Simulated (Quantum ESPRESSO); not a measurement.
# CaSe (Fm-3m): a volume series of phonon spectra, part 2 of 8

Which modes of CaSe drive its thermal expansion?

Measurements to reproduce:
- heat capacity C_P per formula unit 48.1 J/mol/K near room temperature (given in “High-Throughput Prediction of Finite-Temperature Properties using the Quasi-Harmonic Approximation”, 2016, arXiv:1603.06924)

Quantum ESPRESSO 7.5; DFT LDA, scalar-relativistic, plane waves, GBRV ultrasoft pseudopotentials.

So far. Step 2 (Probe on a coarse mesh): The start is under -3.1 GPa at this level and looks like an insulator or semiconductor on this mesh.

The database entry behind the starting cell differs from later determinations by our own check (0.1 to 0.3 % short, probably kX units), so it need not match the best structure at ambient conditions.

## Step 3: Relaxation

Phonons are second derivatives about a minimum, so cell and atoms are relaxed first, inside the symmetry of the start.

relax.in

```
 &control
    calculation='vc-relax',
    prefix='x',
    outdir='./tmp',
    pseudo_dir='./pseudo',
    tprnfor=.true.,
    tstress=.true.,
    forc_conv_thr=2.0d-05,
    etot_conv_thr=1.0d-07,
    nstep=40,
 /
 &system
    ibrav=0,
    nat=2,
    ntyp=2,
    ecutwfc=40.0,
    ecutrho=240.0,
    occupations='fixed',
    nbnd=10,
 /
 &electrons
    conv_thr=1.0d-11,
    mixing_beta=0.7,
    electron_maxstep=100,
 /
 &ions
 /
 &cell
    press_conv_thr=0.1,
 /
ATOMIC_SPECIES
 Ca     40.0780  Ca.upf
 Se     78.9710  Se.upf
CELL_PARAMETERS angstrom
     0.000000000    2.956000000    2.956000000
     2.956000000    0.000000000    2.956000000
     2.956000000    2.956000000    0.000000000
ATOMIC_POSITIONS crystal
 Ca     0.000000000   0.000000000   0.000000000
 Se     0.500000000   0.500000000   0.500000000
K_POINTS automatic
 8 8 8 0 0 0
```

Launch:

```console
$ OMP_NUM_THREADS=1 mpirun -n 8 pw.x -nk 8 -in relax.in > relax.out
```

Log:

```text
[banner, memory and clock lines left out]
Program PWSCF v.7.5

     Message from routine setup:
     using ibrav=0 with symmetry is DISCOURAGED, use correct ibrav instead

     G-vector sticks info

     bravais-lattice index     =            0
     lattice parameter (alat)  =       7.8998  a.u.
     unit-cell volume          =     348.6100 (a.u.)^3
     number of atoms/cell      =            2
     number of atomic types    =            2
     number of electrons       =        16.00
     number of Kohn-Sham states=           10
     kinetic-energy cutoff     =      40.0000  Ry
     charge density cutoff     =     240.0000  Ry
     scf convergence threshold =      1.0E-11
     mixing beta               =       0.7000
     number of iterations used =            8  plain     mixing
     energy convergence thresh.=      1.0E-07
     force convergence thresh. =      2.0E-05
     press convergence thresh. =      1.0E-01
     Exchange-correlation= SLA  PZ   NOGX NOGC
                           (   1   1   0   0   0   0   0)
     nstep                     =           40

     celldm(1)=   7.899840  celldm(2)=   0.000000  celldm(3)=   0.000000
     celldm(4)=   0.000000  celldm(5)=   0.000000  celldm(6)=   0.000000

     crystal axes: (cart. coord. in units of alat)
               a(1) = (   0.000000   0.707107   0.707107 )
               a(2) = (   0.707107   0.000000   0.707107 )
               a(3) = (   0.707107   0.707107   0.000000 )

     reciprocal axes: (cart. coord. in units 2 pi/alat)
               b(1) = ( -0.707107  0.707107  0.707107 )
               b(2) = (  0.707107 -0.707107  0.707107 )
               b(3) = (  0.707107  0.707107 -0.707107 )

     PseudoPot. # 1 for Ca read from file:
     ./pseudo/Ca.upf
     Pseudo is Ultrasoft + core correction, Zval = 10.0
     Using radial grid of  845 points,  6 beta functions with:
                l(1) =   0
                l(2) =   0
                l(3) =   1
                l(4) =   1
                l(5) =   2
                l(6) =   2
     Q(r) pseudized with  8 coefficients,  rinner =    1.500   1.500   1.500
                                                       1.500   1.500

     PseudoPot. # 2 for Se read from file:
     ./pseudo/Se.upf
     Pseudo is Ultrasoft + core correction, Zval =  6.0
     Using radial grid of  877 points,  6 beta functions with:
                l(1) =   0
                l(2) =   0
                l(3) =   1
                l(4) =   1
                l(5) =   2
                l(6) =   2
     Q(r) pseudized with  8 coefficients,  rinner =    1.300   1.300   1.300
                                                       1.300   1.300

     atomic species   valence    mass     pseudopotential
     Ca               10.00    40.07800     Ca( 1.00)
     Se                6.00    78.97100     Se( 1.00)

     48 Sym. Ops., with inversion, found

   Cartesian axes

     site n.     atom                  positions (alat units)
         1        Ca     tau(   1) = (   0.0000000   0.0000000   0.0000000  )
         2        Se     tau(   2) = (   0.7071068   0.7071068   0.7071068  )

     number of k points=    29
                       cart. coord. in units 2pi/alat
        k(    1) = (   0.0000000   0.0000000   0.0000000), wk =   0.0039062
        k(    2) = (   0.0883883   0.0883883  -0.0883883), wk =   0.0312500
        k(    3) = (   0.1767767   0.1767767  -0.1767767), wk =   0.0312500
        k(    4) = (   0.2651650   0.2651650  -0.2651650), wk =   0.0312500
        k(    5) = (  -0.3535534  -0.3535534   0.3535534), wk =   0.0156250
        k(    6) = (   0.1767767   0.0000000   0.0000000), wk =   0.0234375
        k(    7) = (   0.2651650   0.0883883  -0.0883883), wk =   0.0937500
        k(    8) = (   0.3535534   0.1767767  -0.1767767), wk =   0.0937500
        k(    9) = (  -0.2651650  -0.4419417   0.4419417), wk =   0.0937500
        k(   10) = (  -0.1767767  -0.3535534   0.3535534), wk =   0.0937500
        k(   11) = (  -0.0883883  -0.2651650   0.2651650), wk =   0.0937500
        k(   12) = (   0.0000000  -0.1767767   0.1767767), wk =   0.0468750
        k(   13) = (   0.3535534   0.0000000   0.0000000), wk =   0.0234375
        k(   14) = (   0.4419417   0.0883883  -0.0883883), wk =   0.0937500
        k(   15) = (  -0.1767767  -0.5303301   0.5303301), wk =   0.0937500
        k(   16) = (  -0.0883883  -0.4419417   0.4419417), wk =   0.0937500
[...]
Dense  grid:    22075 G-vectors     FFT dimensions: (  40,  40,  40)

     Smooth grid:    11935 G-vectors     FFT dimensions: (  32,  32,  32)

     Initial potential from superposition of free atoms

     starting charge      15.9952, renormalised to      16.0000
     Starting wfcs are   14 randomized atomic wfcs

     per-process dynamical memory:    30.0 Mb

     Self-consistent Calculation

     iteration #  1     ecut=    40.00 Ry     beta= 0.70
     Davidson diagonalization with overlap
     ethr =  1.00E-02,  avg # of iterations =  2.1

     Threshold (ethr) on eigenvalues was too large:
     Diagonalizing with lowered threshold

     Davidson diagonalization with overlap
     ethr =  2.98E-04,  avg # of iterations =  2.3

     total energy              =    -118.39197435 Ry
     estimated scf accuracy    <       0.04342318 Ry

     iteration #  2     ecut=    40.00 Ry     beta= 0.70
     Davidson diagonalization with overlap
     ethr =  2.71E-04,  avg # of iterations =  2.6

     total energy              =    -118.40157096 Ry
     estimated scf accuracy    <       0.01099348 Ry

     iteration #  3     ecut=    40.00 Ry     beta= 0.70
     Davidson diagonalization with overlap
     ethr =  6.87E-05,  avg # of iterations =  2.7

     total energy              =    -118.40404839 Ry
     estimated scf accuracy    <       0.00026010 Ry

     iteration #  4     ecut=    40.00 Ry     beta= 0.70
     Davidson diagonalization with overlap
     ethr =  1.63E-06,  avg # of iterations =  7.6

     total energy              =    -118.40408945 Ry
     estimated scf accuracy    <       0.00004779 Ry

     iteration #  5     ecut=    40.00 Ry     beta= 0.70
     Davidson diagonalization with overlap
     ethr =  2.99E-07,  avg # of iterations =  2.5

     total energy              =    -118.40409987 Ry
     estimated scf accuracy    <       0.00000060 Ry

     iteration #  6     ecut=    40.00 Ry     beta= 0.70
     Davidson diagonalization with overlap
     ethr =  3.78E-09,  avg # of iterations =  9.1

     total energy              =    -118.40410359 Ry
     estimated scf accuracy    <       0.00000060 Ry

     iteration #  7     ecut=    40.00 Ry     beta= 0.70
[...]
PseudoPot. # 2 for Se read from file:
     ./pseudo/Se.upf
     Pseudo is Ultrasoft + core correction, Zval =  6.0
     Using radial grid of  877 points,  6 beta functions with:
                l(1) =   0
                l(2) =   0
                l(3) =   1
                l(4) =   1
                l(5) =   2
                l(6) =   2
     Q(r) pseudized with  8 coefficients,  rinner =    1.300   1.300   1.300
[...]
atomic species   valence    mass     pseudopotential
     Ca               10.00    40.07800     Ca( 1.00)
     Se                6.00    78.97100     Se( 1.00)

     48 Sym. Ops., with inversion, found

   Cartesian axes

     site n.     atom                  positions (alat units)
         1        Ca     tau(   1) = (  -0.0000000  -0.0000000  -0.0000000  )
         2        Se     tau(   2) = (   0.6926696   0.6926696   0.6926696  )

     number of k points=    29
                       cart. coord. in units 2pi/alat
[...]
k(   22) = (   0.3609224   0.1804612   0.0000000), wk =   0.0937500
        k(   23) = (  -0.2706918  -0.4511530   0.6316143), wk =   0.1875000
        k(   24) = (  -0.1804612  -0.3609224   0.5413837), wk =   0.0937500
        k(   25) = (  -0.1804612  -0.5413837   0.7218449), wk =   0.0937500
        k(   26) = (  -0.0902306  -0.4511530   0.6316143), wk =   0.1875000
        k(   27) = (  -0.0000000  -0.3609224   0.5413837), wk =   0.0937500
        k(   28) = (  -0.7218449   0.1804612   0.0000000), wk =   0.0468750
        k(   29) = (  -0.7218449   0.3609224   0.0000000), wk =   0.0234375

     Dense  grid:    20539 G-vectors     FFT dimensions: (  40,  40,  40)

     Smooth grid:    11191 G-vectors     FFT dimensions: (  32,  32,  32)

     Initial potential from superposition of free atoms

     starting charge      15.9952, renormalised to      16.0000
     Starting wfcs are   14 randomized atomic wfcs

     per-process dynamical memory:    34.1 Mb

     Self-consistent Calculation

[...]
total energy              =    -118.40465793 Ry
[...]
iteration #  3     ecut=    40.00 Ry     beta= 0.70
     Davidson diagonalization with overlap
     ethr =  4.63E-05,  avg # of iterations =  2.8

     total energy              =    -118.40636328 Ry
     estimated scf accuracy    <       0.00027335 Ry

     iteration #  4     ecut=    40.00 Ry     beta= 0.70
     Davidson diagonalization with overlap
     ethr =  1.71E-06,  avg # of iterations =  3.0

     total energy              =    -118.40638517 Ry
     estimated scf accuracy    <       0.00001600 Ry

     iteration #  5     ecut=    40.00 Ry     beta= 0.70
     Davidson diagonalization with overlap
     ethr =  1.00E-07,  avg # of iterations =  3.9

     total energy              =    -118.40639058 Ry
     estimated scf accuracy    <       0.00000012 Ry

     iteration #  6     ecut=    40.00 Ry     beta= 0.70
     Davidson diagonalization with overlap
     ethr =  7.64E-10,  avg # of iterations =  8.2

     total energy              =    -118.40639140 Ry
     estimated scf accuracy    <       0.00000002 Ry

     iteration #  7     ecut=    40.00 Ry     beta= 0.70
     Davidson diagonalization with overlap
     ethr =  1.08E-10,  avg # of iterations =  3.4

     total energy              =    -118.40639140 Ry
     estimated scf accuracy    <          8.7E-11 Ry

     iteration #  8     ecut=    40.00 Ry     beta= 0.70
     Davidson diagonalization with overlap
     ethr =  5.41E-13,  avg # of iterations =  9.9

     total energy              =    -118.40639140 Ry
     estimated scf accuracy    <          2.2E-10 Ry

     iteration #  9     ecut=    40.00 Ry     beta= 0.70
     Davidson diagonalization with overlap
     ethr =  5.41E-13,  avg # of iterations =  2.4

     total energy              =    -118.40639140 Ry
     estimated scf accuracy    <          1.6E-11 Ry

     iteration # 10     ecut=    40.00 Ry     beta= 0.70
     Davidson diagonalization with overlap
     ethr =  1.02E-13,  avg # of iterations =  3.8

     End of self-consistent calculation

          k = 0.0000 0.0000 0.0000 (  1411 PWs)   bands (ev):

[...]
k = 0.0902 0.0902-0.0902 (  1411 PWs)   bands (ev):

[...]
k = 0.1805 0.1805-0.1805 (  1396 PWs)   bands (ev):

[...]
k = 0.2707 0.2707-0.2707 (  1410 PWs)   bands (ev):

[...]
k = 0.1805 0.0000 0.0000 (  1411 PWs)   bands (ev):

[...]
k = 0.2707 0.0902-0.0902 (  1390 PWs)   bands (ev):

[...]
k = 0.3609 0.1805-0.1805 (  1397 PWs)   bands (ev):

[...]
k = 0.0000-0.1805 0.1805 (  1392 PWs)   bands (ev):

[...]
k = 0.3609 0.0000 0.0000 (  1387 PWs)   bands (ev):

[...]
k = 0.4512 0.0902-0.0902 (  1398 PWs)   bands (ev):

[...]
k =-0.0902-0.4512 0.4512 (  1404 PWs)   bands (ev):

[...]
k = 0.0000-0.3609 0.3609 (  1388 PWs)   bands (ev):

[...]
k = 0.5414 0.0000-0.0000 (  1395 PWs)   bands (ev):

[...]
k =-0.0902-0.6316 0.6316 (  1394 PWs)   bands (ev):

[...]
k =-0.0000-0.5414 0.5414 (  1408 PWs)   bands (ev):

[...]
k =-0.7218 0.0000 0.0000 (  1388 PWs)   bands (ev):

[...]
k = 0.3609 0.1805 0.0000 (  1395 PWs)   bands (ev):

   -32.7325 -14.0787 -14.0179 -13.9987  -5.1276   3.9054   5.3715   5.4165
     9.6675  11.1363

          k =-0.2707-0.4512 0.6316 (  1400 PWs)   bands (ev):

   -32.7295 -14.1071 -14.0299 -14.0054  -4.9362   3.5022   4.8489   5.1517
    10.1890  11.6716

          k =-0.1805-0.3609 0.5414 (  1408 PWs)   bands (ev):

   -32.7283 -14.1194 -14.0323 -14.0099  -4.8541   3.3490   4.6405   5.0531
    10.8416  11.1291

          k =-0.1805-0.5414 0.7218 (  1387 PWs)   bands (ev):

   -32.7283 -14.0941 -14.0354 -14.0225  -4.9746   3.7112   5.0566   5.1471
     9.2037  11.5409

          k =-0.0902-0.4512 0.6316 (  1402 PWs)   bands (ev):

   -32.7271 -14.0904 -14.0549 -14.0262  -4.8952   3.8558   4.4423   4.9841
     9.9471  11.5485

          k =-0.0000-0.3609 0.5414 (  1400 PWs)   bands (ev):

   -32.7276 -14.0922 -14.0588 -14.0167  -4.8783   3.7365   4.4082   4.9798
    10.8670  10.9207

          k =-0.7218 0.1805 0.0000 (  1400 PWs)   bands (ev):

   -32.7266 -14.0919 -14.0427 -14.0379  -4.9468   3.8685   4.9558   4.9770
     9.0382  11.5978

          k =-0.7218 0.3609 0.0000 (  1424 PWs)   bands (ev):

   -32.7266 -14.0673 -14.0673 -14.0432  -4.8872   4.2860   4.2860   4.5868
    10.7483  10.7483

     highest occupied, lowest unoccupied level (ev):     6.4419    8.1476

!    total energy              =    -118.40639140 Ry
     estimated scf accuracy    <          4.1E-14 Ry

     The total energy is the sum of the following terms:
     one-electron contribution =     -27.07538430 Ry
     hartree contribution      =      18.79691607 Ry
     xc contribution           =     -41.20320773 Ry
     ewald contribution        =     -68.92471545 Ry

     convergence has been achieved in  10 iterations

     Forces acting on atoms (cartesian axes, Ry/au):

     atom    1 type  1   force =     0.00000000   -0.00000000    0.00000000
     atom    2 type  2   force =     0.00000000    0.00000000    0.00000000

     Total force =     0.000000     Total SCF correction =     0.000000

     Computing stress (Cartesian axis) and pressure

          total   stress  (Ry/bohr**3)                   (kbar)     P=       -0.05
  -0.00000032  -0.00000000  -0.00000000           -0.05       -0.00       -0.00
  -0.00000000  -0.00000032  -0.00000000           -0.00       -0.05       -0.00
  -0.00000000  -0.00000000  -0.00000032           -0.00       -0.00       -0.05

     XML data file, charge density, pseudopotentials, collected wavefunctions
```

Wall time 11 s (8 MPI ranks of Arm Neoverse V1, shared host); 83 s of CPU time.

The steps of the relaxation:

| step | energy less that of the first step (eV) | largest force (eV/Å) | volume (Å³) |
| --- | --- | --- | --- |
| 1 | 0.0000 | 0.0000 | 51.66 |
| 2 | -0.0141 | 0.0000 | 50.84 |
| 3 | -0.0277 | 0.0000 | 49.62 |
| 4 | -0.0316 | 0.0000 | 48.48 |
| 5 | -0.0316 | 0.0000 | 48.56 |
| 6 | -0.0316 | 0.0000 | 48.56 |
| 7 | -0.0311 | 0.0000 | 48.56 |

| conventional cell, symmetrised | before | after | change |
| --- | --- | --- | --- |
| a (Å) | 5.912 | 5.791 | -2.0 % |
| b (Å) | 5.912 | 5.791 | -2.0 % |
| c (Å) | 5.912 | 5.791 | -2.0 % |
| volume (Å³/atom) | 25.83 | 24.28 | -6.0 % |

The relaxed structure:

```cif
data_structure
_symmetry_space_group_name_H-M 'P 1'
_symmetry_Int_Tables_number 1
_cell_length_a 4.0951
_cell_length_b 4.0951
_cell_length_c 4.0951
_cell_angle_alpha 60.000
_cell_angle_beta 60.000
_cell_angle_gamma 60.000
_cell_volume 48.56
loop_
_atom_site_label
_atom_site_type_symbol
_atom_site_fract_x
_atom_site_fract_y
_atom_site_fract_z
_atom_site_occupancy
Ca1 Ca 0.00000 0.00000 0.00000 1
Se2 Se 0.50000 0.50000 0.50000 1
```

This step gave:

| Quantity | Value |
| --- | --- |
| volume per atom | 24.28 Å³ |
| pressure | -0.005 GPa |
| gap on the k-mesh | 1.706 eV |

After the last step pw.x solved the final cell once more on a basis chosen for it, which moves the energy without moving the atoms.

(Continued in part 3 of 8.)

[Logs are printed without paths, hosts, clocks, repeated set-up lines and the standing remarks that a program may print on its own settings, such as how far it seeks lower states.]

[Hosts, paths, dates, database ids (printed as entryN), source tags and the programs' standing remarks are cut or masked in the printed files.]

[A step with changed settings may run another functional than the one named; its input shows which.]

[Of the runs on displaced cells, only some may be shown.]
